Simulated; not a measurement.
# The substitutional impurity Lu_Al in AlN (P6_3mc) at charge 0, part 2 of 2

One charge state (0) of a substitutional impurity in AlN (P6_3mc), run in a cell of 72 host atoms with 1 Al taken out and 1 Lu put in.

Plane-wave PAW DFT, r2SCAN; relaxation and single points of a defect supercell.

So far: Starting point; Geometry, r2SCAN.

### Step 2. Geometry, r2SCAN (continued)

Level of this step: plane-wave PAW DFT, r2SCAN; relaxation of all atoms of a defect supercell; PAW set soft_1.

Step by step:

| step | energy less that of the first step (eV) | largest force component (eV/Å) |
| --- | --- | --- |
| 1 | 0.0000 | 8.1723 |
| 2 | -3.7322 | 2.0039 |
| 3 | -4.4796 | 0.1744 |
| 4 | -4.4937 | 0.0457 |
| 5 | -4.4937 | 0.1493 |
| 6 | -4.4938 | 0.0457 |
| 7 | -4.4937 | 0.1477 |
| 8 | -4.4945 | 0.0072 |

Relaxation steps 5, 7 were tried and not accepted.

The atoms that moved most (Å, from the sites as typed, ahead of the random displacement, the mean shift of all atoms taken out):

| atom | dx | dy | dz | length |
| --- | --- | --- | --- | --- |
| N11 | -0.181 | -0.100 | -0.083 | 0.223 |
| N43 | -0.004 | 0.207 | -0.082 | 0.223 |
| N35 | 0.177 | -0.102 | -0.084 | 0.221 |
| N40 | 0.003 | -0.001 | 0.203 | 0.203 |
| Al33 | 0.044 | -0.025 | -0.045 | 0.068 |
| Al37 | 0.017 | -0.010 | 0.064 | 0.067 |
| Al13 | -0.016 | -0.009 | 0.063 | 0.066 |
| Al45 | 0.000 | 0.019 | 0.063 | 0.065 |

The largest force component ends at 0.0072 eV/Å, within the tolerance of 0.02 eV/Å. The energy fell by 4.49 eV, counted from the randomly displaced start.

Neighbours of Lu34 at the end:

| atom | distance (Å) |
| --- | --- |
| N35 | 2.093 |
| N11 | 2.101 |
| N43 | 2.101 |
| N40 | 2.139 |
| N36 | 2.991 |
| Al33 | 3.102 |
| Al41 | 3.103 |
| Al9 | 3.103 |
| Al26 | 3.141 |
| Al58 | 3.141 |
| Al2 | 3.143 |
| Al66 | 3.143 |
| Al10 | 3.146 |
| Al42 | 3.147 |
| Al37 | 3.158 |
| Al13 | 3.161 |

### Step 3. Single point on the relaxed structure

Defect states can disperse in a cell of this size, so the energy is taken again at a 2×2×2 shifted mesh, on the relaxed structure. This run also reports how far each state near the gap is spread.

The sampling is now a 2×2×2 shifted mesh.

Contents of q0.point/input.yaml:

```yaml
crystal:
  checkpoint: "../q0.relax.run"
  host: checkpoint
basis:
  ecutwfc: 500
  xc_grid: 2
hamiltonian:
  xc: r2scan
  pseudopotentials: { kind: paw, paw: { folder: soft_1 } }
kpoints:
  mp_grid: { grid: [2, 2, 2], shift: [0.5, 0.5, 0.5] }
scf:
  occupations: { method: fermi_dirac, width: 0.01 }
  max_iter: 100
output:
  forces: true
  eigenvalues: true
  charged_corrections:
    epsilon: [4.49, 4.49, 4.72]
    static_epsilon: [8.15, 8.15, 9.65]
    defect_position: [0.444444, 0.555556, 0.499602]
  eigenstates: { localisation: true }
  populations: true
  band_densities: [{ bands: [v1, v1] }, { bands: [c1, c1] }]
  write_density: true
  write_potential: true
  volumetric_format: npy
  elf: true
checkpoint:
  read: "../q0.relax.run"
  write: "../q0.point.run"
  compress: false
  write_wavefunctions: false
  write_every: 100000
```

Launch:

```bash
$ dft run input.yaml --threads 4 --pin off --max-ram 7536MiB --backend cpu --events-out ev --progress --plain --runs-dir out
```

Numbers of over 12 decimals in the logs are rounded to 6 here.

Log:

```text
[...]
crystal.checkpoint: the structure is that of <dir>, a `relax` run, at its step 8: its result, under r2scan at a charge of 0 e; 72 atoms read, 0 with a starting moment; crystal.structure_sha256 for this input is
Lu: projections on atomic orbitals take those of the free atom [Kr 4d10] 4f14 5s2 5p6 5d1 6s2, of charge +0.00 (hamiltonian.pseudopotentials.projection_atoms); the dataset's partial waves leave at most 4.6e-5 of an orbital's norm unspanned inside its sphere
[...]
Crystal: 72 atoms, lattice volume = 748.907 Å³
Basis set: ecut = 500 eV, 18913 PW (Γ), exchange–correlation on 144×144×150 points (8 copies of the dense FFT grid, shifted against one another)
Bands: 227, of which v1, the nominal top of the filled ones, is band 155 counted from 1 (154 counted from 0)
Symmetry: 1 space group operations
[...]
k-points: 4 of 8 (time reversal used)
[...]
Stability of the state it starts from, as read at its close in the unpolarized treatment: not read negative (Ritz values of 1 − χ₀K, real part plus size of imaginary part, from 0.86 to 1.0, by its mixing steps under no symmetry)
[...]
SCF iter   7: F=-47628.370697 eV  HF=-47628.370697 eV  |F-HF|=4.53e-9  |Δ(HF+E_count)|=   3.18e-8  Δρ=2.25e-6  dr2=2.57e-8  dr2_τ=2.62e-9  ethr=3.23e-11  ⟨swp⟩=10.8  Hψ=6098  notcnv=0
SCF 1 converged in 7 iterations: F = -47628.370697 eV  dr2 = 2.57e-8
[...]
SCF converged after 7 iterations
Free energy (F): -47628.370697 eV
[...]
Internal energy: -47628.370697 eV  (E = F + TS)
E sigma→0 (E₀):  -47628.370697 eV
Fermi energy:    10.043721 eV
[...]
--- Forces (eV/Å), atoms counted from 1 ---
  atom   1  Al     0.02378340    -0.01706046    -0.02560598
  atom   2  Al     0.00595757     0.01704462    -0.00280533
  [... 6 atoms left out ...]
  atom   9  Al     0.03168116    -0.02524453    -0.03193612
  [... 1 atom left out ...]
  atom  11  N      0.06512529    -0.02554452     0.02354647
  [... 21 atoms left out ...]
  atom  33  Al     0.02595066    -0.01536603    -0.01274231
  atom  34  Lu    -0.09488591     0.05871167    -0.06113185
  atom  35  N      0.07882171    -0.04293075     0.01969691
  atom  36  N     -0.04864893     0.03020286     0.03125147
  [... 3 atoms left out ...]
  atom  40  N     -0.04226139     0.02153463     0.05177686
  atom  41  Al     0.03575310    -0.01738719    -0.03192242
  [... 1 atom left out ...]
  atom  43  N      0.05564404    -0.04598258     0.02085306
  [... 1 atom left out ...]
  atom  45  Al     0.02721439    -0.02277460    -0.01372937
  [... 27 atoms left out ...]
  max |Σ_I F_I| component: 1.13e-2 eV/Å
--- Band table (eV) ---
[...]
[... further k-points left out ...]
--- Löwdin populations: 72 sites ---
  site symbol       q [e]
     0     Al      1.8614
     1     Al      1.8649
  [... 6 atoms left out ...]
     8     Al      1.8614
  [... 1 atom left out ...]
    10      N      5.9878
  [... 21 atoms left out ...]
    32     Al      1.8612
    33     Lu     24.2005
    34      N      5.9854
    35      N      6.0454
  [... 3 atoms left out ...]
    39      N      5.9920
    40     Al      1.8615
  [... 1 atom left out ...]
    42      N      5.9878
  [... 1 atom left out ...]
    44     Al      1.8705
  [... 27 atoms left out ...]
  spilling = 0.007814 (of n_electrons = 310.000000)
--- Band densities, each state counted as filled ---
  window                                       electrons  max residual (eV)  cut levels
  bands: [v1, v1]                               2.000000             1.8e-9           0
  bands: [c1, c1]                               2.000000             2.5e-4           0
```

Run time: 69 s. Hardware: 4 threads of Arm Neoverse V2, shared host; peak memory 4.2 GiB.

Under r2SCAN at a 2×2×2 shifted mesh the largest force component on this structure is 0.09 eV/Å.

From eigenstates.tsv, first k-point; energies on the run's zero. The participation number counts the atoms that a state is spread over, of 72; bands count from 0.

| spin | band | energy (eV) | occupation | participation | largest share on | share |
| --- | --- | --- | --- | --- | --- | --- |
| both | 149 | 6.865 | 2.00 | 44.1 | N20 | 0.04 |
| both | 150 | 6.924 | 2.00 | 35.0 | Lu34 | 0.06 |
| both | 151 | 6.984 | 2.00 | 25.6 | N43 | 0.12 |
| both | 152 | 7.043 | 2.00 | 30.0 | N11 | 0.10 |
| both | 153 | 7.173 | 2.00 | 17.8 | N40 | 0.13 |
| both | 154 | 7.284 | 2.00 | 8.9 | N35 | 0.25 |
| both | 155 | 12.873 | 0.00 | 20.4 | Lu34 | 0.18 |
| both | 156 | 13.077 | 0.00 | 23.3 | Lu34 | 0.16 |
| both | 157 | 13.293 | 0.00 | 42.2 | Lu34 | 0.10 |
| both | 158 | 13.318 | 0.00 | 53.9 | Lu34 | 0.07 |
| both | 159 | 13.390 | 0.00 | 63.9 | Lu34 | 0.03 |

Under r2SCAN at the first k-point of a 2×2×2 shifted mesh, the highest filled state is spread over 9 of 72 atoms, and the lowest empty one, 5.59 eV above it, is spread over 20 of 72 atoms.

Valence electrons by atom (Löwdin), nearest atoms first, with the excess over far atoms of the same element, which can also hold differences between inequivalent host sites (the log counts sites from 0):

| atom | distance from the centre (Å) | electrons | excess |
| --- | --- | --- | --- |
| Lu34 | 0.03 | 24.201 | - |
| N43 | 2.10 | 5.988 | -0.085 |
| N40 | 2.11 | 5.992 | -0.081 |
| N11 | 2.11 | 5.988 | -0.085 |
| N35 | 2.11 | 5.985 | -0.087 |
| N36 | 3.02 | 6.045 | -0.027 |
| Al41 | 3.12 | 1.861 | 0.000 |
| Al45 | 3.13 | 1.871 | 0.009 |

Smooth density of the highest filled band in the ac plane at fractional y = 0.556, through the centre, with atoms of Al and N and Lu within 0.45 Å of it.

Values in Å⁻³, 13 rows by 16 columns, each cell a mean:
```
0.00 0.00 0.00 0.00 0.00 0.00 0.00 0.00 0.00 0.00 0.00 0.00 0.00 0.00 0.00 0.00
0.00 0.00 0.00 0.00 0.00 0.00 0.00 0.00 0.00 0.00 0.00 0.00 0.00 0.00 0.00 0.00
0.00 0.00 0.00 0.00 0.00 0.00 0.00 0.00 0.00 0.00 0.00 0.00 0.00 0.00 0.00 0.00
0.00 0.00 0.00 0.00 0.00 0.00 0.00 0.00 0.00 0.00 0.00 0.00 0.00 0.00 0.00 0.00
0.00 0.00 0.00 0.00 0.00 0.00 0.00 0.00 0.00 0.00 0.00 0.00 0.00 0.00 0.00 0.00
0.00 0.00 0.00 0.00 0.00 0.01 0.01 0.01 0.02 0.00 0.00 0.00 0.00 0.00 0.00 0.00
0.00 0.00 0.00 0.00 0.02 0.02 0.06 0.12 0.04 0.01 0.01 0.00 0.00 0.00 0.00 0.00
0.00 0.00 0.00 0.00 0.01 0.02 0.01 0.01 0.01 0.01 0.01 0.00 0.00 0.00 0.00 0.00
0.00 0.00 0.00 0.00 0.00 0.00 0.00 0.00 0.00 0.00 0.00 0.00 0.00 0.00 0.00 0.00
0.00 0.00 0.01 0.00 0.00 0.00 0.00 0.00 0.00 0.00 0.00 0.00 0.01 0.00 0.00 0.00
0.00 0.02 0.02 0.00 0.00 0.00 0.02 0.02 0.01 0.00 0.00 0.01 0.01 0.01 0.00 0.00
0.00 0.01 0.00 0.00 0.00 0.00 0.00 0.00 0.00 0.00 0.00 0.00 0.00 0.00 0.00 0.00
0.00 0.00 0.00 0.00 0.00 0.00 0.00 0.00 0.00 0.00 0.00 0.00 0.00 0.00 0.00 0.00
```
Columns run along a (9.3 Å), rows up along c (10.0 Å). Atoms in or near the plane, at fractional coordinates: Al at (0.11, 0.50), N at (0.11, 0.19), Al at (0.11, 0.00), N at (0.11, 0.69), Lu at (0.44, 0.50), N at (0.44, 0.20), Al at (0.44, 0.00), N at (0.44, 0.71), Al at (0.78, 0.50), N at (0.78, 0.19), Al at (0.78, 0.00), N at (0.78, 0.69).

Smooth density of the lowest empty band in the ac plane at fractional y = 0.556, through the centre, with atoms of Al and N and Lu within 0.45 Å of it.

Ten steps, logarithmic in the rise over the least value, from '_' (0.02 × 1e-2 Å⁻³) to '@' (4.33 × 1e-2 Å⁻³), each cell a mean:
```
............____..::..........______..........______
..::::::..________..::::::....______..::::::..______
::------::........::::::::::::::::::::------::......
------::::::--------::....::--====----::----========
==--::__..--========--..::====++++==::..::--==++++++
==--====--::--====++++++****++====------======++++++
--==**##**::::----==##%%%%**----::::==####**========
..++####**::::----::++####++::====::==%%%%##--..--::
::--++++----++++++====++====******++--++##**--::::::
----::..--++**##****++--==##%%%%%%##**--::----------
----..::++**######**++++**%%%%%%%%%%##++..::--------
::::....==********##%%%%%%##%%%%%%####==....::--::::
......::--======++%%@@@@@@%%**++++++++--::::::::..__
..::--======--..--##%%++****==..::--==++++==::..____
..::==========::::====::::--....--==++++++==--..____
::::----========--::::..__..::--====++====--::::....
::......::======--::______..::======--::......::::::
....----::::------..::----..::--==--..::==--__..::::
__==**##++::::::::..++****==..::::..--**##**--__....
__==####**::..::..::++####==......__==####**--__::..
..--++++--__..::::..--++==::..::::__..==++==..::::::
--::::..__..::--::::..____..::::::::....::::::------
----..__..::::::----::....::::::::::::....::--------
::::..__..::....::::::....::::::..::::..__..::::..::
```
Columns run along a (9.3 Å), rows up along c (10.0 Å). Atoms in or near the plane, at fractional coordinates: Al at (0.11, 0.50), N at (0.11, 0.19), Al at (0.11, 0.00), N at (0.11, 0.69), Lu at (0.44, 0.50), N at (0.44, 0.20), Al at (0.44, 0.00), N at (0.44, 0.71), Al at (0.78, 0.50), N at (0.78, 0.19), Al at (0.78, 0.00), N at (0.78, 0.69).

ELF in the ac plane at fractional y = 0.556, through the centre, with atoms of Al and N and Lu within 0.45 Å of it. It is the smooth field of the valence electrons, not physical close to the nuclei.

Ten even steps from '0' (0.02) to '9' (0.85), each cell a mean:
```
83001788871003888850005888
74002688762004788751015788
52001466531001466531013566
10000123211221123210001243
23454311247776311234543111
78889841489889831589888512
99648951598249842797489723
89438951489679832796269723
69999731257777511589998511
37998410012331000269996200
11222111038997201112221222
50000463169899415520102677
82001786249998337850005888
74003677316985157751015788
52002466401220156531013566
10000133210000133210001243
23443211135654211124443111
78888731489889721588888512
99659951698459942798479723
89438951598359832797269723
69999730379999611489898512
37998410147996300258996200
11221122211211122212221122
50000477740001577620102677
```
Columns run along a (9.3 Å), rows up along c (10.0 Å). Atoms in or near the plane, at fractional coordinates: Al at (0.11, 0.50), N at (0.11, 0.19), Al at (0.11, 0.00), N at (0.11, 0.69), Lu at (0.44, 0.50), N at (0.44, 0.20), Al at (0.44, 0.00), N at (0.44, 0.71), Al at (0.78, 0.50), N at (0.78, 0.19), Al at (0.78, 0.00), N at (0.78, 0.69).

From the caveats of place-levels on the r2SCAN run of this state at a 2×2×2 shifted mesh, each cut to its opening words:

- charge 0: its displacements don't fall off away from the defect: farther atoms stand 0.013 Å off the host's places

### Step 4. Results

* charge: 0
* total moment: none, the run has no spin polarisation
* energy gained in the first finished relaxation of this state as set up: 4.49 eV, from the randomly displaced start
* largest displacement from the ideal sites: 0.22 Å
* neighbours of Lu34: N 2.09, N 2.10, N 2.10, N 2.14, N 2.99, Al 3.10, Al 3.10, Al 3.10, Al 3.14, Al 3.14, Al 3.14, Al 3.14, Al 3.15, Al 3.15 Å
* move of Lu34 off its site: 0.04 Å
* highest filled state at the first k-point: spread over 9 of 72 atoms
* lowest empty state at the first k-point: 5.59 eV above it, spread over 20 of 72 atoms

At charge 0 the cell relaxes by 4.49 eV from its start (a figure that depends in part on that start) in its first finished relaxation; after the last one (r2SCAN) atoms stand up to 0.22 Å from the ideal sites; at the first k-point the highest filled state is spread over 9 of 72 atoms and the lowest empty one lies 5.59 eV above it. place-levels (r2SCAN) holds charge 0 at 0 μB, and puts (+1/0) at -0.07 eV (with band filling) and (0/−1) at 5.26 eV above the valence top, with a gap of 4.88 eV. The energy fell by 4.495 eV from the randomly displaced start; against the sites as typed, N11 ends farthest off, by 0.22 Å, once the mean shift is taken out. Keep in mind: r2SCAN makes the gap too small and tends to spread out bound carriers; spin–orbit coupling, which can matter with heavy atoms, is left out.

[Logs are printed without paths, hosts, clocks, repeated set-up lines and the standing remarks that a program may print on its own settings, such as how far it seeks lower states.]

[Hosts, paths, dates, database ids (printed as entryN), source tags and the programs' standing remarks are cut or masked in the printed files.]

[A defect's name tells the site on which it was built; relaxed atoms can leave that site.]

[For some hosts the program warned that the k-mesh of the response run may be too coarse for force constants and the static dielectric constant; such warnings are not shown here.]
